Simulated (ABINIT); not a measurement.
# Au (Gold): phonons and their coupling to the electrons, part 2 of 5

Aim: phonons of metallic Au (Gold) and how strongly they couple to the electrons.

ABINIT 10.8.3; DFT LDA, scalar-relativistic, plane waves, PseudoDojo norm-conserving pseudopotentials.

So far. Step 3 (Relaxation): The volume changes by -1.8 % in this run and stands -1.8 % from the first cell. Step 4 (Self-consistent run for the response): The cell stands at -1.7 GPa: the relaxation ran with a smoothed and higher cutoff, and the difference is a stress of the finite basis. The relaxed cell has a = 4.045 Å (conventional setting).

The database entry behind the starting cell differs from later determinations by our own check (0.1 to 0.3 % short, probably kX units), so it need not match the best structure at ambient conditions.

## 5. Linear response at Γ

At q = 0 one unit cell holds all displacements. The response is solved for single atoms along the cell's directions, and symmetry skips those that follow from others. The crystal is treated as a metal, which screens a static field, so no field response is asked.

File dfpt_gamma.abi:

```

# common to the responses
getwfk_filepath "gso_WFK"
kptopt 2
nqpt 1
qpt 0.0 0.0 0.0
asr 0
chneut 0

# displacements
rfphon 1
rfatpol 1 1
rfdir 1 1 1
tolvrs 1.0d-10
prtwf 0
prtpot 1

# basis, mesh and filling
ecut 32.0
ngkpt 12 12 12
nshiftk 1
shiftk 0.0 0.0 0.0
istwfk *1
occopt 7
tsmear 0.01
nband 16
nstep 100
diemac 1000000.0
prtebands 0
prtgsr 0

# cell and atoms
acell 3*1.0 Angstrom
rprim 
    0.0 2.022567032 2.022567032
    2.022567032 0.0 2.022567032
    2.022567032 2.022567032 0.0
ntypat 1
znucl 79
natom 1
typat 1
xred 
    0.0 0.0 0.0
pp_dirpath "./pseudo"
pseudos "Au.upf"
```

Launch:

```console
OMP_NUM_THREADS=1 mpirun -n 8 abinit dfpt_gamma.abi > dfpt_gamma.log
```

Numbers of over 12 decimals in the logs are rounded to 6 here.

dfpt_gamma.abo, the main output file:

```text
[banners, grids, parts of the stress and lines that vanish by symmetry left out]
- input  file    -> dfpt_gamma.abi
- output file    -> dfpt_gamma.abo
- root for input  files -> dfpt_gammai
- root for output files -> dfpt_gammao

 Symmetries : space group Fm -3 m (#225); Bravais cF (face-center cubic)
================================================================================
 Values of the parameters that define the memory need of the present run (RF).
     intxc =       0      iscf =       7    lmnmax =       7     lnmax =       7
     mgfft =      30  mpssoang =       4    mqgrid =    3001     natom =       1
  nloc_mem =       1    nspden =       1   nspinor =       1    nsppol =       1
      nsym =      48    n1xccc =    2501    ntypat =       1    occopt =       7
   xclevel =       1
-    mband =          16        mffmem =           1         mkmem =         109
-   mkqmem =         109        mk1mem =         109           mpw =         982
      nfft =       27000          nkpt =         868
- my_mband =          16
================================================================================
================================================================================

--------------------------------------------------------------------------------
------------- Echo of variables that govern the present computation ------------
--------------------------------------------------------------------------------
-
- outvars: echo of selected default values
-   iomode0 =  0 , fftalg0 =312 , wfoptalg0 =  0
-
- outvars: echo of global parameters not present in the input file
-  max_nthreads =    1
-
 -outvars: echo values of preprocessed input variables --------
            acell      1.8897261259E+00  1.8897261259E+00  1.8897261259E+00 Bohr
              amu      1.96966540E+02
              asr           0
           chneut           0
             ecut      3.20000000E+01 Hartree
-          fftalg         312
           istwfk        1    0    0    0    0    0    1    0    0    0
                         0    0    0    0    0    0    0    0    0    0
                         0    0    0    0    0    0    0    0    0    0
                         0    0    0    0    0    0    0    0    0    0
                         0    0    0    0    0    0    0    0    0    0
                       outvar_i_n : Printing only first  50 k-points.
              ixc       -1012
              kpt      0.00000000E+00  0.00000000E+00  0.00000000E+00
                       8.33333333E-02  0.00000000E+00  0.00000000E+00
                       1.66666667E-01  0.00000000E+00  0.00000000E+00
                       2.50000000E-01  0.00000000E+00  0.00000000E+00
                       [...]
                       outvar_i_n : Printing only first  50 k-points.
           kptopt           2
         kptrlatt       12    0    0      0   12    0      0    0   12
          kptrlen      6.48631499E+01
P           mkmem         109
P          mkqmem         109
P          mk1mem         109
            natom           1
            nband          16
           nbdbuf           2
            ngfft          30      30      30
             nkpt         868
             nqpt           1
            nstep         100
             nsym          48
           ntypat           1
              occ      2.000000  2.000000  2.000000  2.000000  2.000000  2.000000
                       2.000000  2.000000  2.000000  1.000000  0.000000  0.000000
                       0.000000  0.000000  0.000000  0.000000
                       2.000000  2.000000  2.000000  2.000000  2.000000  2.000000
                       [...]
                       prtocc : prtvol=0, do not print more k-points.
           occopt           7
        optdriver           1
        prtebands           0
           prtgsr           0
           prtpot           1
            prtwf           0
           rfphon           1
            rprim      0.0000000000E+00  2.0225670320E+00  2.0225670320E+00
                       2.0225670320E+00  0.0000000000E+00  2.0225670320E+00
                       2.0225670320E+00  2.0225670320E+00  0.0000000000E+00
          spgroup         225
           symrel      1  0  0   0  1  0   0  0  1      -1  0  0   0 -1  0   0  0 -1
                       0 -1  1   0 -1  0   1 -1  0       0  1 -1   0  1  0  -1  1  0
                      -1  0  0  -1  0  1  -1  1  0       1  0  0   1  0 -1   1 -1  0
                       0  1 -1   1  0 -1   0  0 -1       0 -1  1  -1  0  1   0  0  1
                       [...]
           tolvrs      1.00000000E-10
            typat      1
              wtk        0.00058    0.00116    0.00116    0.00116    0.00116    0.00116
                         0.00058    0.00116    0.00116    0.00116    0.00116    0.00116
                         0.00116    0.00116    0.00116    0.00116    0.00116    0.00116
                         0.00116    0.00116    0.00116    0.00116    0.00116    0.00116
                       [...]
                       outvars : Printing only first  50 k-points.
            znucl       79.00000

================================================================================

 chkinp: Checking input parameters for consistency.

================================================================================
== DATASET  1 ==================================================================
-   mpi_nproc: 8, omp_nthreads: 1 (-1 if OMP is not activated)

--- !DatasetInfo
iteration_state: {dtset: 1, }
dimensions: {natom: 1, nkpt: 868, mband: 16, nsppol: 1, nspinor: 1, nspden: 1, mpw: 982, }
cutoff_energies: {ecut:  32.0, pawecutdg:  -1.0, }
electrons: {nelect:   1.90000000E+01, charge:   0.00000000E+00, occopt:   7.00000000E+00, tsmear:   1.00000000E-02, }
meta: {optdriver: 1, rfphon: 1, }
...

 mkfilename: getwfk from: gso_WFK

 Real(R)+Recip(G) space primitive vectors, cartesian coordinates (Bohr,Bohr^-1):
 R(1)=  0.0000000  3.8220978  3.8220978  G(1)= -0.1308182  0.1308182  0.1308182
 R(2)=  3.8220978  0.0000000  3.8220978  G(2)=  0.1308182 -0.1308182  0.1308182
 R(3)=  3.8220978  3.8220978  0.0000000  G(3)=  0.1308182  0.1308182 -0.1308182
 Unit cell volume ucvol=  1.1166971E+02 bohr^3
 Angles (23,13,12)=  6.00000000E+01  6.00000000E+01  6.00000000E+01 degrees
 setup1 : take into account q-point for computing boxcut.

 getcut: wavevector=  0.0000  0.0000  0.0000  ngfft=  30  30  30
         ecut(hartree)=     32.000   => boxcut(ratio)=   2.18196

--- Pseudopotential description ------------------------------------------------
- pspini: atom type   1  psp file is ./pseudo/Au.upf

   6.12821079E+02                                ecore*ucvol(ha*bohr**3)
--------------------------------------------------------------------------------

 ==>  initialize data related to q vector <==

 The list of irreducible perturbations for this q vector is:
    1)    idir= 1    ipert=   1

================================================================================

 The perturbation idir=   2  ipert=   1 is
 symmetric of a previously calculated perturbation.
 So, its SCF calculation is not needed.

 The perturbation idir=   3  ipert=   1 is
 symmetric of a previously calculated perturbation.
 So, its SCF calculation is not needed.

--------------------------------------------------------------------------------
 Perturbation wavevector (in red.coord.)   0.000000  0.000000  0.000000
 Perturbation : displacement of atom   1   along direction   1
 Found     4 symmetries that leave the perturbation invariant.
 symkpt : the number of k-points, thanks to the symmetries,
 is reduced to   280 .

--------------------------------------------------------------------------------

--------------------------------------------------------------------------------

 dfpt_looppert : total number of electrons, from k and k+q
  fully or partially occupied states are    1.900000E+01 and    1.900000E+01.
 Initialisation of the first-order wave-functions :
  ireadwf=   0

--- !BeginCycle
iteration_state: {dtset: 1, }
solver: {iscf: 7, nstep: 100, nline: 4, wfoptalg: 0, }
tolerances: {tolvrs: 1.00E-10, }
...

     iter   2DEtotal(Ha)        deltaE(Ha) residm    vres2
-ETOT  1  0.927726     -3.680E+03 6.239E+00 6.413E+02
 ETOT  2  2.66536194580453E-02 -9.011E-01 6.878E-02 6.378E+01
 ETOT  3 -1.71222026494888E-04 -2.682E-02 1.057E-04 1.361E-01
 ETOT  4 -2.94135609294699E-04 -1.229E-04 4.472E-06 5.175E-03
 ETOT  5 -2.96407145981448E-04 -2.272E-06 1.435E-07 7.508E-05
 ETOT  6 -2.96433886489922E-04 -2.674E-08 4.483E-09 6.931E-07
 ETOT  7 -2.96434090216735E-04 -2.037E-10 2.669E-10 2.043E-07
 ETOT  8 -2.96434221183972E-04 -1.310E-10 1.263E-11 1.264E-10
 ETOT  9 -2.96434310314453E-04 -8.913E-11 5.049E-13 1.380E-12

 At SCF step    9       vres2   =  1.38E-12 < tolvrs=  1.00E-10 =>converged.
================================================================================

 ----iterations are completed or convergence reached----

 Mean square residual over all n,k,spin=   28.710E-17; max=  50.489E-14

 Thirteen components of 2nd-order total energy (hartree) are
 1,2,3: 0th-order hamiltonian combined with 1st-order wavefunctions
     kin0=   3.41348662E+03 eigvalue=   1.05380303E+02  local=  -1.88417241E+03
 4,5,6: 1st-order hamiltonian combined with 1st and 0th-order wfs
 loc psp =  -5.23551867E+03  Hartree=   1.31009271E+03     xc=  -1.91856701E+02
 note that "loc psp" includes a xc core correction that could be resolved
 7,8,9: eventually, occupation + non-local contributions
    edocc=   2.86385720E+02     enl0=   6.42013745E+02   enl1=  -2.12714131E+03
 1-9 gives the relaxation energy (to be shifted if some occ is /=2.0)
   erelax=  -3.68132999E+03
 10,11,12 Non-relaxation  contributions : frozen-wavefunctions and Ewald
 fr.local=   2.57895796E+03 fr.nonlo=   1.06357178E+03  Ewald=   0.00000000E+00
 13,14 Frozen wf xc core corrections (1) and (2)
 frxc 1  =  -3.16966274E+02  frxc 2 =   3.55766221E+02
 Resulting in :
 2DEtotal=   -0.2964343099E-03 Ha. Also 2DEtotal=   -0.806638850215E-02 eV
    (2DErelax=   -3.6813299909E+03 Ha. 2DEnonrelax=    3.6813296945E+03 Ha)
    (  non-var. 2DEtotal :   -2.9760943704E-04 Ha)

================================================================================

 ---- first-order wavefunction calculations are completed ----

 ==> Compute Derivative Database <==

  2nd-order matrix (non-cartesian coordinates, masses not included,
   asr not included )
     j1       j2             matrix element
  dir pert dir pert     real part     imaginary part

   1    1   1    1        -0.0002976108         0.0000000000
   1    1   2    1        -0.0001488054         0.0000000000
   1    1   3    1        -0.0001488054         0.0000000000
   1    1   2    3         0.0000000000         0.0000000000
   1    1   3    3         0.0000000000         0.0000000000

   2    1   1    1        -0.0001488054         0.0000000000
   2    1   2    1        -0.0002976108         0.0000000000
   2    1   3    1        -0.0001488054         0.0000000000
   2    1   1    3         0.0000000000         0.0000000000
   2    1   3    3         0.0000000000         0.0000000000

   3    1   1    1        -0.0001488054         0.0000000000
   3    1   2    1        -0.0001488054         0.0000000000
   3    1   3    1        -0.0002976108         0.0000000000
   3    1   1    3         0.0000000000         0.0000000000
   3    1   2    3         0.0000000000         0.0000000000

   1    3   2    1         0.0000000000         0.0000000000
   1    3   3    1         0.0000000000         0.0000000000

   2    3   1    1         0.0000000000         0.0000000000
   2    3   3    1         0.0000000000         0.0000000000

   3    3   1    1         0.0000000000         0.0000000000
   3    3   2    1         0.0000000000         0.0000000000

  Dynamical matrix, in cartesian coordinates,
   if specified in the inputs, asr has been imposed
     j1       j2             matrix element
  dir pert dir pert     real part    imaginary part

   1    1   1    1        -0.0000101863         0.0000000000
   1    1   2    1         0.0000000000         0.0000000000
   1    1   3    1        -0.0000000000         0.0000000000

   2    1   1    1         0.0000000000         0.0000000000
   2    1   2    1        -0.0000101863         0.0000000000
   2    1   3    1        -0.0000000000         0.0000000000

   3    1   1    1        -0.0000000000         0.0000000000
   3    1   2    1        -0.0000000000         0.0000000000
   3    1   3    1        -0.0000101863         0.0000000000

  Phonon wavevector (reduced coordinates) :  0.00000  0.00000  0.00000
 Phonon energies in Hartree :
  -5.326369E-06 -5.326369E-06 -5.326369E-06
 Phonon frequencies in cm-1    :
- -1.169003E+00 -1.169003E+00 -1.169003E+00

== END DATASET(S) ==============================================================
================================================================================

 -outvars: echo values of variables after computation
            acell      1.8897261259E+00  1.8897261259E+00  1.8897261259E+00 Bohr
           etotal     -2.9643431031E-04
            fcart      0.0000000000E+00  0.0000000000E+00  0.0000000000E+00
           strten      0.0000000000E+00  0.0000000000E+00  0.0000000000E+00
================================================================================
```

It took 16 s on 8 MPI ranks of AMD EPYC 9B14 (Zen 4), shared host; 2.1 min of CPU time.

With one atom there are acoustic modes alone, which should vanish; they come out at 1.17 cm⁻¹ in size, the error that the sum rule removes later.

## 6. Linear response on the mesh

Linear response treats each wavevector of the 4×4×4 mesh in the unit cell; the first-order potentials are kept for the electron-phonon matrix elements.

File dfpt_q.abi:

```
ndtset 7

# wavevectors
qpt1 0.25 0.0 0.0
qpt2 0.5 0.0 0.0
qpt3 0.25 0.25 0.0
qpt4 0.5 0.25 0.0
qpt5 -0.25 0.25 0.0
qpt6 0.5 0.5 0.0
qpt7 -0.25 0.5 0.25

# displacements
getwfk_filepath "gso_WFK"
getwfq_filepath "gso_WFK"
kptopt 3
nqpt 1
rfphon 1
rfatpol 1 1
rfdir 1 1 1
tolvrs 1.0d-10
prtwf 0
prtpot 1

# basis, mesh and filling
ecut 32.0
ngkpt 12 12 12
nshiftk 1
shiftk 0.0 0.0 0.0
istwfk *1
occopt 7
tsmear 0.01
nband 16
nstep 100
diemac 1000000.0
prtebands 0
prtgsr 0

# cell and atoms
acell 3*1.0 Angstrom
rprim 
    0.0 2.022567032 2.022567032
    2.022567032 0.0 2.022567032
    2.022567032 2.022567032 0.0
ntypat 1
znucl 79
natom 1
typat 1
xred 
    0.0 0.0 0.0
pp_dirpath "./pseudo"
pseudos "Au.upf"
```

Launch:

```console
OMP_NUM_THREADS=1 mpirun -n 8 abinit dfpt_q.abi > dfpt_q.log
```

dfpt_q.abo, the main output file:

```text
[banners, grids, parts of the stress and lines that vanish by symmetry left out]
- input  file    -> dfpt_q.abi
- output file    -> dfpt_q.abo
- root for input  files -> dfpt_qi
[...]
DATASET    1 : space group Fm -3 m (#225); Bravais cF (face-center cubic)
[...]
nfft =       27000          nkpt =        1728
[...]
DATASET    2 : space group Fm -3 m (#225); Bravais cF (face-center cubic)
[...]
nfft =       27000          nkpt =        1728
[...]
DATASET    3 : space group Fm -3 m (#225); Bravais cF (face-center cubic)
[...]
nfft =       27000          nkpt =        1728
[...]
DATASET    4 : space group Fm -3 m (#225); Bravais cF (face-center cubic)
[...]
nfft =       27000          nkpt =        1728
[...]
DATASET    5 : space group Fm -3 m (#225); Bravais cF (face-center cubic)
[...]
nfft =       27000          nkpt =        1728
[...]
DATASET    6 : space group Fm -3 m (#225); Bravais cF (face-center cubic)
[...]
nfft =       27000          nkpt =        1728
[...]
DATASET    7 : space group Fm -3 m (#225); Bravais cF (face-center cubic)
[...]
nfft =       27000          nkpt =        1728
[...]
== DATASET  1 ==================================================================
[...]
cutoff_energies: {ecut:  32.0, pawecutdg:  -1.0, }
[...]
Perturbation : displacement of atom   1   along direction   1
[...]
-ETOT  1   3.127625     -4.442E+03 6.509E+00 1.197E+04
 ETOT  2   2.079054     -1.049E+00 1.533E-02 4.632E+03
 ETOT  3   1.889632     -1.894E-01 8.145E-04 4.342E+02
 ETOT  4   1.860487     -2.915E-02 2.140E-05 2.055E+00
 ETOT  5   1.860308     -1.785E-04 1.337E-07 8.379E-03
[...]
At SCF step   12       vres2   =  9.21E-13 < tolvrs=  1.00E-10 =>converged.
[...]
Perturbation : displacement of atom   1   along direction   2
[...]
-ETOT  1   1.234603     -3.707E+03 6.245E+00 6.260E+02
[...]
At SCF step    9       vres2   =  9.03E-12 < tolvrs=  1.00E-10 =>converged.
[...]
Phonon wavevector (reduced coordinates) :  0.25000  0.00000  0.00000
 Phonon energies in Hartree :
[...]
Phonon frequencies in cm-1    :
-  3.846064E+01  3.846064E+01  1.099015E+02
[...]
== DATASET  2 ==================================================================
[...]
cutoff_energies: {ecut:  32.0, pawecutdg:  -1.0, }
[...]
Perturbation : displacement of atom   1   along direction   1
[...]
-ETOT  1   4.842818     -4.414E+03 6.262E+00 9.620E+02
[...]
At SCF step   10       vres2   =  1.31E-11 < tolvrs=  1.00E-10 =>converged.
[...]
Perturbation : displacement of atom   1   along direction   2
[...]
-ETOT  1   1.708607     -3.734E+03 6.249E+00 5.858E+02
[...]
At SCF step    9       vres2   =  1.70E-12 < tolvrs=  1.00E-10 =>converged.
[...]
Phonon wavevector (reduced coordinates) :  0.50000  0.00000  0.00000
 Phonon energies in Hartree :
[...]
Phonon frequencies in cm-1    :
-  6.130945E+01  6.130945E+01  1.604995E+02
[...]
== DATASET  3 ==================================================================
[...]
cutoff_energies: {ecut:  32.0, pawecutdg:  -1.0, }
[...]
Perturbation : displacement of atom   1   along direction   1
[...]
-ETOT  1   3.134549     -4.225E+03 6.395E+00 1.080E+04
[...]
Phonon wavevector (reduced coordinates) :  0.25000  0.25000  0.00000
 Phonon energies in Hartree :
[...]
Phonon frequencies in cm-1    :
-  5.719985E+01  5.719985E+01  1.146637E+02
[...]
== DATASET  4 ==================================================================
[...]
cutoff_energies: {ecut:  32.0, pawecutdg:  -1.0, }
[...]
Perturbation : displacement of atom   1   along direction   1
[...]
-ETOT  1   4.491762     -4.308E+03 6.458E+00 1.093E+03
[...]
Perturbation : displacement of atom   1   along direction   2
[...]
-ETOT  1   2.754656     -3.959E+03 6.257E+00 8.139E+02
[...]
Perturbation : displacement of atom   1   along direction   3
[...]
-ETOT  1   2.010110     -3.801E+03 6.554E+00 5.890E+02
[...]
Phonon wavevector (reduced coordinates) :  0.50000  0.25000  0.00000
 Phonon energies in Hartree :
[...]
Phonon frequencies in cm-1    :
-  7.253206E+01  9.051310E+01  1.437526E+02
[...]
== DATASET  5 ==================================================================
[...]
cutoff_energies: {ecut:  32.0, pawecutdg:  -1.0, }
[...]
Perturbation : displacement of atom   1   along direction   1
[...]
-ETOT  1   2.933390     -4.042E+03 6.439E+00 1.244E+03
[...]
Perturbation : displacement of atom   1   along direction   3
[...]
-ETOT  1   1.585744     -3.736E+03 6.248E+00 5.901E+02
[...]
Phonon wavevector (reduced coordinates) : -0.25000  0.25000  0.00000
 Phonon energies in Hartree :
[...]
Phonon frequencies in cm-1    :
-  5.661178E+01  9.147801E+01  1.340330E+02
[...]
== DATASET  6 ==================================================================
[...]
cutoff_energies: {ecut:  32.0, pawecutdg:  -1.0, }
[...]
Perturbation : displacement of atom   1   along direction   1
[...]
-ETOT  1   4.275989     -4.175E+03 6.293E+00 5.597E+02
[...]
Phonon wavevector (reduced coordinates) :  0.50000  0.50000  0.00000
 Phonon energies in Hartree :
[...]
Phonon frequencies in cm-1    :
-  8.845497E+01  8.845497E+01  1.556454E+02
[...]
== DATASET  7 ==================================================================
[...]
cutoff_energies: {ecut:  32.0, pawecutdg:  -1.0, }
[...]
Perturbation : displacement of atom   1   along direction   1
[...]
-ETOT  1   3.247236     -4.037E+03 6.537E+00 5.157E+02
[...]
At SCF step   10       vres2   =  5.56E-12 < tolvrs=  1.00E-10 =>converged.
[...]
Perturbation : displacement of atom   1   along direction   2
[...]
-ETOT  1   4.028932     -4.147E+03 6.258E+00 4.548E+02
[...]
ETOT  8   3.282159     -5.921E-10 4.663E-13 4.214E-09
 ETOT  9   3.282159     -9.095E-13 8.621E-15 6.442E-11
 At SCF step    9       vres2   =  6.44E-11 < tolvrs=  1.00E-10 =>converged.
[...]
Phonon wavevector (reduced coordinates) : -0.25000  0.50000  0.25000
 Phonon energies in Hartree :
[...]
Phonon frequencies in cm-1    :
-  8.723611E+01  1.227649E+02  1.227649E+02
[...]
fcart7     0.0000000000E+00  0.0000000000E+00  0.0000000000E+00
       
================================================================================
```

The job ended after 17 min (8 MPI ranks; 2.3 h of CPU time).

Numbers from this step:

* lowest mode on the q mesh (acoustic ones at the zone centre apart): 38.46 cm⁻¹

Frequencies (cm⁻¹) before the sum rule at the irreducible wavevectors but Γ, which is solved apart; negative means imaginary. Frequencies by wavevector:

```
 q (fractions)  star  mode 1  mode 2  mode 3
      0.25 0 0     8   38.46   38.46   109.9
       0.5 0 0     4   61.31   61.31   160.5
   0.25 0.25 0     6    57.2    57.2   114.7
    0.5 0.25 0    24   72.53   90.51   143.8
  -0.25 0.25 0    12   56.61   91.48     134
     0.5 0.5 0     3   88.45   88.45   155.7
-0.25 0.5 0.25     6   87.24   122.8   122.8
```

[end of part 2 of 5]

[Host names and launcher messages were left out of these logs when they were recorded.]

[Logs are printed without paths, hosts, clocks, repeated set-up lines and the standing remarks that a program may print on its own settings, such as how far it seeks lower states.]

[Hosts, paths, dates, database ids (printed as entryN), source tags and the programs' standing remarks are cut or masked in the printed files.]
